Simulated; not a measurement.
# MgSbNO2F6: what the settings do to the optical spectrum

Aim: to see which settings the spectrum of MgSbNO2F6 depends on, and what each costs.

Program: an electronic-structure code. Level of theory: DFT, PBE, plane-wave PAW, default files, scalar-relativistic, independent-particle optical response without local fields. Results are calculated unless marked as measured.

## 1. The structure

Symmetry: Cmm2, No. 35, orthorhombic system. The conventional cell has a = 6.633 Å, b = 8.103 Å, c = 6.823 Å, α = 90.00°, β = 90.00°, γ = 90.00°. Nearest to Sb lie 6 F at 2.08 to 2.35 Å. Nearest to Mg lie 6 F at 1.97 to 2.11 Å. Nearest to F lie 1 Mg at 1.97 Å and 1 Sb at 2.12 Å. Nearest to F lie 1 Sb at 2.08 Å and 1 Mg at 2.11 Å. Nearest to F lie 1 Mg at 2.03 Å and 1 N at 2.15 Å and 1 Sb at 2.35 Å. O has 1 N at 1.17 Å nearest. Farther neighbours and most contacts between anions are not listed.

## 2. Spectrum

With the density converged, the vertical transitions are summed over the zone.

Contents of input.yaml:

```yaml
crystal:
  lattice:
    - [3.316451, -4.051706, 0.0]
    - [3.316451, 4.051706, 0.0]
    - [0.0, 0.0, 6.823426]
  atoms:
    - { symbol: Sb, position: [0.5, 0.5, 0.971595] }
    - { symbol: Mg, position: [0.0, 0.0, 0.000344] }
    - { symbol: F, position: [0.757229, 0.242771, 0.025475] }
    - { symbol: F, position: [0.242771, 0.757229, 0.025475] }
    - { symbol: F, position: [0.2641, 0.2641, 0.171527] }
    - { symbol: F, position: [0.7359, 0.7359, 0.171527] }
    - { symbol: F, position: [0.205147, 0.205147, 0.780364] }
    - { symbol: F, position: [0.794853, 0.794853, 0.780364] }
    - { symbol: O, position: [0.138854, 0.861146, 0.489026] }
    - { symbol: O, position: [0.861146, 0.138854, 0.489026] }
    - { symbol: "N", position: [0.0, 0.0, 0.535751] }
kpoints:
  mp_grid: { grid: [5, 5, 4] }
scf:
  occupations: { method: fixed }
hamiltonian:
  xc: pbe
  pseudopotentials: { kind: paw }
output:
  optics:
    e_range: [0, 14]
    de: 0.05
    sigma: 0.1
    nscf_kmesh: { grid: [4, 4, 4] }
    bands: { spectra_wanted_up_to: 14 }
```

On the command line:

```sh
> dft run input.yaml --threads 4 --pin off --max-ram 8192MiB --backend cpu --events-out ev --progress --plain --runs-dir out
```

Numbers of over 12 decimals in the logs are rounded to 6 here.

Log:

```text
[...]
Crystal: 11 atoms, lattice volume = 183.377 Å³
Basis set: ecut = 420 eV, 3597 PW (Γ)
Bands: 53, of which v1, the nominal top of the filled ones, is band 42 counted from 1 (41 counted from 0)
[...]
Space group: Cmm2 (ITA 35), of the structure as read, at distance tolerance 5.7e-5 Å
k-points: 27 of 100 (time reversal used)
[...]
preconditioner: auto → Resta (q_TF=auto, 2.395 Å⁻¹)  ε∞=2.7  [insulator: Δε(μ)=1.458 eV  Ē_g=18.560 eV  n_scr=36 (ndim 8)  ℏωp=23.9 eV  f_vac=0.308  ε∞_Penn≈2.7]
[...]
SCF 1 converged in 15 iterations: F = -14776.894131 eV  dr2 = 7.59e-12
[...]
SCF converged after 15 iterations
Free energy (F): -14776.894131 eV
[...]
Fermi energy:    1.326557 eV
[...]
(head of the table of spectra)
# eps_inf(xx yy zz) = 10.531362 3.183907 5.300028
# eps_inf_bands = all
# eps_inf_summed_bands(xx yy zz) = 10.392614 3.060723 5.161569
# eps_inf_completed(xx yy zz) = 10.531362 3.183907 5.300028
# k_sum = mesh_cells
# eps2_relative_error = 0.0030
# eps_inf_relative_error = 0.0037
# f_sum_n_eff(xx yy zz) = 28.359734 32.417302 28.557203 of n_electrons = 84.000000
# f_sum_n_eff_momentum_only(xx yy zz) = 26.610594 29.036623 26.661843
# n_bands = 89
# n_bands_set_by = photon_energy
# valid_up_to_ev = 22.636026
# evaluated_top_ev = 97.600000
# all_electron_strengths = true
# band_completion = completed
# lanczos_steps = 11
# wanted_up_to_ev = 14.000000
# change_inside_cells = 0.0024 (estimated)
```

The job ended after 1.7 min (4 threads of Arm Neoverse V1, shared host; peak memory 1.7 GiB; 6.8 min of CPU time).

This step gave:

```
electronic dielectric constant ε∞, mean over x, y and z (by symmetry where fewer were run)                                                          : 6.338
absorption onset, first axis (α over 10⁴ cm⁻¹, or the direct gap if that lies higher)                                                               : 0.6572 eV
main peak of Im epsilon, first axis                                                                                                                 : 0.7710 eV
centre of weight of the strongest loss peak in the window                                                                                           : 1.75 eV
photocurrent from vertical transitions in a film 500 nm thick on a perfect mirror (two passes), AM1.5G, no front reflection, all carriers collected : 50.42 mA/cm²
least direct gap on the mesh                                                                                                                        : 0.6572 eV
bands summed                                                                                                                                        : 89
spectra valid up to                                                                                                                                 : 22.64 eV
program's estimate of the k-sum error in Im epsilon                                                                                                 : 0.3 %
electrons in the f-sum                                                                                                                              : 28.36
```

The Im ε has structure finer than the step of the table below, so its rows give means over 0.5 eV, whole bins alone (the curve runs from 0 to 14 eV). Peaks (eV: height): E ∥ x 0.75: 32.5; E ∥ y 5.15: 5.39, 5.95: 4.03, 6.60: 11.5, 9.25: 3.40; E ∥ z 1.30: 10.3, 3.75: 1.95, 5.15: 5.97, 9.00: 2.74, 12.15: 1.82.

Im ε against photon energy; means over each step:

```tsv
photon energy (eV)	E ∥ x	E ∥ y	E ∥ z
0.5	6.89	0.0663	0.183
1.0	13.2	0.355	4.99
1.5	0.398	0.177	5.00
2.0	0.0892	0.00577	0.561
2.5	0.521	0.00852	0.402
3.0	0.0908	0.0855	0.0711
3.5	0.507	0.170	1.10
4.0	0.455	0.357	1.19
4.5	0.173	0.465	0.706
5.0	0.549	2.93	3.31
5.5	1.11	3.34	1.66
6.0	1.71	3.08	0.192
6.5	2.44	8.00	0.0668
7.0	0.390	0.768	0.0388
7.5	0.603	0.947	0.214
8.0	1.97	0.579	0.946
8.5	1.33	1.09	0.817
9.0	1.87	1.92	1.74
9.5	0.633	1.86	1.18
10.0	1.17	1.81	0.830
10.5	0.641	0.861	0.488
11.0	0.370	0.585	0.657
11.5	0.330	0.675	0.672
12.0	0.395	0.749	1.19
12.5	0.476	1.06	0.820
13.0	0.568	0.667	0.678
13.5	1.57	0.669	1.04
```

## 3. Functional LDA

The cell stays as it is, so only the potential changes with the functional.

This step: DFT, LDA, plane-wave PAW, default files, scalar-relativistic, independent-particle optical response without local fields.

input.yaml, as its differences from that of step 2:

```diff
@@ -22,3 +22,3 @@
 hamiltonian:
-  xc: pbe
+  xc: lda
   pseudopotentials: { kind: paw }
```

Log:

```text
[...]
Crystal: 11 atoms, lattice volume = 183.377 Å³
Basis set: ecut = 420 eV, 3597 PW (Γ)
Bands: 53, of which v1, the nominal top of the filled ones, is band 42 counted from 1 (41 counted from 0)
[...]
k-points: 27 of 100 (time reversal used)
[...]
SCF 1 converged in 16 iterations: F = -14483.229481 eV  dr2 = 4.04e-12
[...]
SCF converged after 16 iterations
Free energy (F): -14483.229481 eV
[...]
Fermi energy:    0.894851 eV
[...]
(head of the table of spectra)
# eps_inf(xx yy zz) = 9.527755 3.230834 5.140618
# eps_inf_bands = all
# eps_inf_summed_bands(xx yy zz) = 9.392186 3.110105 5.005456
# eps_inf_completed(xx yy zz) = 9.527755 3.230834 5.140618
# k_sum = mesh_cells
# eps2_relative_error = 0.0027
# eps_inf_relative_error = 0.0037
# f_sum_n_eff(xx yy zz) = 28.962954 32.909366 29.166734 of n_electrons = 84.000000
# f_sum_n_eff_momentum_only(xx yy zz) = 27.229750 29.502824 27.267984
# n_bands = 90
# n_bands_set_by = photon_energy
# valid_up_to_ev = 22.588615
# evaluated_top_ev = 96.750000
# all_electron_strengths = true
# band_completion = completed
# lanczos_steps = 11
# wanted_up_to_ev = 14.000000
# change_inside_cells = 0.0025 (estimated)
```

It took 1.8 min on 4 threads; peak memory 1.7 GiB.

This step gave:

```
electronic dielectric constant ε∞, mean over x, y and z (by symmetry where fewer were run)                                                          : 5.966
absorption onset, first axis (α over 10⁴ cm⁻¹, or the direct gap if that lies higher)                                                               : 0.7023 eV
main peak of Im epsilon, first axis                                                                                                                 : 0.8205 eV
centre of weight of the strongest loss peak in the window                                                                                           : 1.703 eV
photocurrent from vertical transitions in a film 500 nm thick on a perfect mirror (two passes), AM1.5G, no front reflection, all carriers collected : 49.58 mA/cm²
least direct gap on the mesh                                                                                                                        : 0.7023 eV
bands summed                                                                                                                                        : 90
spectra valid up to                                                                                                                                 : 22.59 eV
program's estimate of the k-sum error in Im epsilon                                                                                                 : 0.27 %
electrons in the f-sum                                                                                                                              : 28.96
```

The Im ε, E ∥ x has structure finer than the step of the table below, so its rows give means over 0.5 eV, whole bins alone (the curve runs from 0 to 14 eV). Peaks (eV: height): base run 0.75: 32.5; functional LDA 0.80: 29.3.

The runs together, line E ∥ x. Table of Im ε, E ∥ x by photon energy; means over each step:

```tsv
photon energy (eV)	base run	functional LDA
0.5	6.89	3.72
1.0	13.2	14.7
1.5	0.398	0.571
2.0	0.0892	0.0679
2.5	0.521	0.525
3.0	0.0908	0.114
3.5	0.507	0.531
4.0	0.455	0.480
4.5	0.173	0.187
5.0	0.549	0.767
5.5	1.11	1.18
6.0	1.71	2.04
6.5	2.44	2.05
7.0	0.390	0.324
7.5	0.603	1.17
8.0	1.97	1.81
8.5	1.33	1.71
9.0	1.87	1.45
9.5	0.633	0.787
10.0	1.17	1.08
10.5	0.641	0.586
11.0	0.370	0.350
11.5	0.330	0.432
12.0	0.395	0.491
12.5	0.476	0.507
13.0	0.568	1.55
13.5	1.57	0.818
```

ε∞ goes from 6.34 to 5.97, the least direct gap goes from 0.657 to 0.702 eV, the onset goes from 0.657 to 0.702 eV and the main peak goes from 0.771 to 0.820 eV, at about the same cost.

## 4. Functional r2SCAN

r2SCAN is a meta-GGA; through the kinetic-energy density it tends to open gaps somewhat over a GGA.

This step: DFT, r2SCAN, plane-wave PAW, default files, scalar-relativistic, independent-particle optical response without local fields.

input.yaml, as its differences from that of step 3:

```diff
@@ -22,3 +22,3 @@
 hamiltonian:
-  xc: lda
+  xc: r2scan
   pseudopotentials: { kind: paw }
```

Log:

```text
[...]
Crystal: 11 atoms, lattice volume = 183.377 Å³
Basis set: ecut = 500 eV, 4655 PW (Γ), exchange–correlation on 160×160×200 points (64 copies of the dense FFT grid, shifted against one another)
Bands: 53, of which v1, the nominal top of the filled ones, is band 42 counted from 1 (41 counted from 0)
[...]
k-points: 27 of 100 (time reversal used)
[...]
SCF 1 converged in 15 iterations: F = -14805.587304 eV  dr2 = 2.59e-12
[...]
SCF converged after 15 iterations
Free energy (F): -14805.587304 eV
[...]
Fermi energy:    1.093563 eV
[...]
(head of the table of spectra)
# eps_inf(xx yy zz) = 9.447824 2.957604 4.839680
# eps_inf_bands = all
# eps_inf_summed_bands(xx yy zz) = 9.311037 2.836051 4.703117
# eps_inf_completed(xx yy zz) = 9.447824 2.957604 4.839680
# k_sum = mesh_cells
# eps2_relative_error = 0.0040
# eps_inf_relative_error = 0.0037
# f_sum_n_eff(xx yy zz) = 29.035261 33.302461 29.235380 of n_electrons = 84.000000
# f_sum_n_eff_momentum_only(xx yy zz) = 25.005771 27.410820 25.066359
# n_bands = 89
# n_bands_set_by = photon_energy
# valid_up_to_ev = 23.664272
# evaluated_top_ev = 101.550000
# all_electron_strengths = true
# band_completion = completed
# lanczos_steps = 12
# wanted_up_to_ev = 14.000000
# change_inside_cells = 0.0023 (estimated)
```

The job ended after 2.6 min (4 threads; peak memory 2.1 GiB).

Numbers from this step:

- electronic dielectric constant ε∞, mean over x, y and z (by symmetry where fewer were run): 5.748
- absorption onset, first axis (α over 10⁴ cm⁻¹, or the direct gap if that lies higher): 0.7197 eV
- main peak of Im epsilon, first axis: 0.8313 eV
- centre of weight of the strongest loss peak in the window: 1.85 eV
- photocurrent from vertical transitions in a film 500 nm thick on a perfect mirror (two passes), AM1.5G, no front reflection, all carriers collected: 48.56 mA/cm²
- least direct gap on the mesh: 0.7197 eV
- bands summed: 89
- spectra valid up to: 23.66 eV
- program's estimate of the k-sum error in Im epsilon: 0.4 %
- electrons in the f-sum: 29.04

The Im ε, E ∥ x has structure finer than the step of the table below, so its rows give means over 0.5 eV, whole bins alone (the curve runs from 0 to 14 eV). Peaks (eV: height): base run 0.75: 32.5; functional r2SCAN 0.85: 31.4.

The runs together, line E ∥ x. The Im ε, E ∥ x by photon energy; means over each step:

```tsv
photon energy (eV)	base run	functional r2SCAN
0.5	6.89	3.20
1.0	13.2	15.7
1.5	0.398	0.679
2.0	0.0892	0.00754
2.5	0.521	0.426
3.0	0.0908	0.193
3.5	0.507	0.0476
4.0	0.455	0.629
4.5	0.173	0.224
5.0	0.549	0.160
5.5	1.11	0.550
6.0	1.71	1.04
6.5	2.44	1.67
7.0	0.390	2.36
7.5	0.603	0.328
8.0	1.97	0.169
8.5	1.33	1.44
9.0	1.87	1.36
9.5	0.633	1.82
10.0	1.17	0.720
10.5	0.641	0.929
11.0	0.370	0.930
11.5	0.330	0.389
12.0	0.395	0.352
12.5	0.476	0.275
13.0	0.568	0.389
13.5	1.57	0.409
```

ε∞ goes from 6.34 to 5.75, the least direct gap goes from 0.657 to 0.720 eV, the onset goes from 0.657 to 0.720 eV and the main peak goes from 0.771 to 0.831 eV, at 1.5 times the base run's time.

## 5. Static response with local fields, r2SCAN

A static field by perturbation theory: the induced potential is included, and the Born charges come with it.

This step: DFT, r2SCAN, plane-wave PAW, default files, scalar-relativistic, static field response by perturbation theory with local fields.

input.yaml, as its differences from that of step 4:

```diff
@@ -24,8 +24,2 @@
   pseudopotentials: { kind: paw }
-output:
-  optics:
-    e_range: [0, 14]
-    de: 0.05
-    sigma: 0.1
-    nscf_kmesh: { grid: [4, 4, 4] }
-    bands: { spectra_wanted_up_to: 14 }
+dielectric: {}
```

Log:

```text
[...]
Crystal: 11 atoms, lattice volume = 183.377 Å³
Basis set: ecut = 500 eV, 4655 PW (Γ), exchange–correlation on 160×160×200 points (64 copies of the dense FFT grid, shifted against one another)
Bands: 53, of which v1, the nominal top of the filled ones, is band 42 counted from 1 (41 counted from 0)
[...]
k-points: 51 of 100 (irreducible under 1 space group operation, time reversal used)
[...]
SCF 1 converged in 13 iterations: F = -14805.587304 eV  dr2 = 6.20e-11
[...]
DFPT response loops at Γ: preconditioner auto → none (the input reference at scf.mixing.eps_inf says where Resta's filter doesn't serve); β = 0.50; Broyden in place of MSR1
[...]
Bands: 43, of which v1, the nominal top of the filled ones, is band 42 counted from 1 (41 counted from 0)
k-points: 120 of 800 (time reversal used)
[...]
SCF 1 converged in 6 iterations: F = -14805.447940 eV  dr2 = 4.34e-8
[...]
SCF converged after 13 iterations
Free energy (F): -14805.587304 eV
[...]
Fermi energy:    1.093565 eV
[...]
ε∞ (high-frequency dielectric tensor):
[...]
solved inside a basis spanned on kpoints, on 10×10×8 k-points, its susceptibility summed on 12×12×8: ε∞ is read to err by 4.9e-2, Z* by 7.6e-2 e (field_mesh: kpoints solves on kpoints); Z* is corrected for what the basis lacks
```

Elapsed: 9 min, on 4 threads; peak memory 3.6 GiB; 36 min of CPU time.

Read-outs, printed or worked out from the files:

| Property | Result |
| --- | --- |
| electronic dielectric constant ε∞, mean over x, y and z (by symmetry where fewer were run) | 4.901 |

ε∞ with local fields:

```
9.08 0.00 0.00
0.00 2.31 0.00
0.00 0.00 3.32
```

Diagonal elements. Born, by row:

```tsv
atom	Z*xx (e)	Z*yy (e)	Z*zz (e)
Sb1	4.645	4.126	3.081
Mg2	2.214	2.372	1.548
F3	-0.411	-2.374	-0.686
F4	-0.411	-2.374	-0.686
F5	-1.986	-0.585	-1.494
F6	-1.986	-0.585	-1.494
F7	-2.656	-0.563	-0.806
F8	-2.656	-0.563	-0.806
O9	-1.456	-0.897	-1.43
O10	-1.456	-0.897	-1.43
N11	6.156	2.338	4.205
```

The principal values of the ε∞ with local fields are 2.31, 3.32 and 9.08.

## 6. Cost and result

Missteps, static runs and runs along another axis are left out of this table.

Times are for 4 threads of Arm Neoverse V1, shared host. The runs compared:

```tsv
no.	run	electronic dielectric constant ε∞, mean over x, y and z (by symmetry where fewer were run)	absorption onset, first axis (α over 10⁴ cm⁻¹, or the direct gap if that lies higher) (eV)	centre of weight of the strongest loss peak in the window (eV)	time	memory (GiB)
1	spectrum	6.338	0.6572	1.75	1.7 min	1.7
2	functional LDA	5.966	0.7023	1.703	1.8 min	1.7
3	functional r2SCAN	5.748	0.7197	1.85	2.6 min	2.1
```

## 7. What came out

| Property | Result |
| --- | --- |
| electronic dielectric constant ε∞, mean over x, y and z (by symmetry where fewer were run) (independent particles) | 6.34 |
| absorption onset, first axis (α over 10⁴ cm⁻¹, or the direct gap if that lies higher) | 0.657 eV |
| main peak of Im epsilon, first axis | 0.771 eV |
| centre of weight of the strongest loss peak in the window, first axis | 1.75 eV |
| photocurrent from vertical transitions in a film 500 nm thick on a perfect mirror (two passes), AM1.5G, no front reflection, all carriers collected | 50.4 mA/cm² |
| electronic dielectric constant ε∞, mean over x, y and z (by symmetry where fewer were run) (static response with local fields, r2SCAN) | 4.90 |

What this shows: ε∞ moves most in “functional r2SCAN” (-9 %) and “functional LDA” (-6 %). Lines 0.1 eV wide carry a tail of absorption under the direct gap, past the threshold already at 0.54 eV. Across the runs of step 6 the electronic dielectric constant ε∞, mean over x, y and z (by symmetry where fewer were run) runs from 5.75 (functional r2SCAN) to 6.34 (spectrum). In the base spectrum excitons and phonon-assisted transitions are missing, and so are local fields; PBE gaps are as a rule too small, which pulls the onset down and ε∞ up. In the base run the curves hold the summed bands alone, which give 10.4 along x at zero energy; its ε∞ adds the program's estimate for the higher bands. Spin-orbit coupling is left out although heavy atoms are present.

[Logs are printed without paths, hosts, clocks, repeated set-up lines and the standing remarks that a program may print on its own settings, such as how far it seeks lower states.]

[Hosts, paths, dates, database ids (printed as entryN), source tags and the programs' standing remarks are cut or masked in the printed files.]
